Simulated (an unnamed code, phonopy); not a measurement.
## CaO (Lime): B_T against temperature, fitted and tested on a withheld row

System: CaO (Lime), 1 Ca and 1 O in the cell, space group Fm-3m. Cell as run: a = 3.329, b = 3.329, c = 3.329 Å, angles 60.0, 60.0, 60.0°, 2 atoms. From the study “Quasi-harmonic thermodynamics of CaO (Lime, Fm-3m)”.

Method: DFT LDA, scalar-relativistic, plane waves, PAW (unnamed code).

Phonopy-qha, vinet fit of F(V) at each temperature.

Computed values, one withheld:

```
temperature (K)  B_T (GPa)
            100     124.85
            150     123.94
            200     122.80
            250     121.54
            300     120.22
            350     118.85
            400          ?
            450     116.02
            500     114.55
            550     113.06
            600     111.54
            650     109.99
            700     108.41
            750     106.81
            800     105.18
            850     103.52
            900     101.83
            950     100.11
           1000      98.36
           1050      96.59
           1100      94.78
           1150      92.94
```

**Question.** Choose a law, fit it, and give the withheld B_T (temperature = 400 K).

**Law.** Once most modes are excited, both the growth of the volume and the vibrations' own part of the curvature go almost in proportion to T, so B_T is close to a straight line. Only rows from 300 K up are used. In symbols, B_T = c0 + c1 τ, τ = T/100 K, with B_T in GPa.

**Fit.** Least squares on 17 rows: the means are 7.44118 for τ and 106.633 for the value; the sums about the means are Sxx = 109.941 and Sxy = -353.582. So c1 = Sxy/Sxx = -3.2161 and c0 = 106.633 − c1 × 7.44118 = 130.565.

```
temperature (K)     τ  computed      fit  computed − fit
            300     3    120.22  120.917          -0.697
            350   3.5    118.85  119.309          -0.459
            450   4.5    116.02  116.093          -0.073
            500     5    114.55  114.484           0.066
            550   5.5    113.06  112.876           0.184
            600     6    111.54  111.268           0.272
            650   6.5    109.99  109.660           0.330
            700     7    108.41  108.052           0.358
            750   7.5    106.81  106.444           0.366
            800     8    105.18  104.836           0.344
            850   8.5    103.52  103.228           0.292
            900     9    101.83  101.620           0.210
            950   9.5    100.11  100.012           0.098
           1000    10     98.36   98.404          -0.044
           1050  10.5     96.59   96.796          -0.206
           1100    11     94.78   95.188          -0.408
           1150  11.5     92.94   93.580          -0.640
```

The modulus falls by 3.22 GPa for each 100 K, 2.7 % of its value at 300 K.

**Prediction.** At temperature = 400 K, τ = 4, so the law predicts 117.701 GPa. The computed value is 117.45 GPa, 0.251 below the prediction (0.2 % of it). The row lies between fitted rows, so this is an interpolation. The miss is smaller than the rms residual of the fit, 0.348.

Measured cost of this study's runs, whether or not they are used above (unnamed code, CaO, 2 atoms), all on 4 threads of Arm Neoverse V1, shared host:

| run | level | k-mesh | cutoff | q-mesh | runs | wall time |
| --- | --- | --- | --- | --- | --- | --- |
| SCF | LDA | 6×6×6 | 420 eV | – | 1 | 0.84 s |
| cell relaxation | LDA | 8×8×8 | 420 eV | – | 2 | 0.92 to 2.1 s each |
| DFPT phonons and thermal expansion | LDA | 8×8×8 | 487.2 eV | 2×2×2 | 1 | 49 s |
| DFPT phonons and thermal expansion | LDA | 8×8×8 | 487.2 eV | 4×4×4 | 1 | 4 min |
| cell relaxation | PBE | 8×8×8 | 420 eV | – | 1 | 2.3 s |
| DFPT phonons and thermal expansion | PBE | 8×8×8 | 487.2 eV | 4×4×4 | 1 | 7.3 min |

[Logs are printed without paths, hosts, clocks, repeated set-up lines and the standing remarks that a program may print on its own settings, such as how far it seeks lower states.]

[Hosts, paths, dates, database ids (printed as entryN), source tags and the programs' standing remarks are cut or masked in the printed files.]

[A step with changed settings may run another functional than the one named; its input shows which.]

[Pressures of single members of a volume series are the stress at the run's cutoff; with an incomplete basis they can lie off −dE/dV of the same runs, and they are not shown converged.]
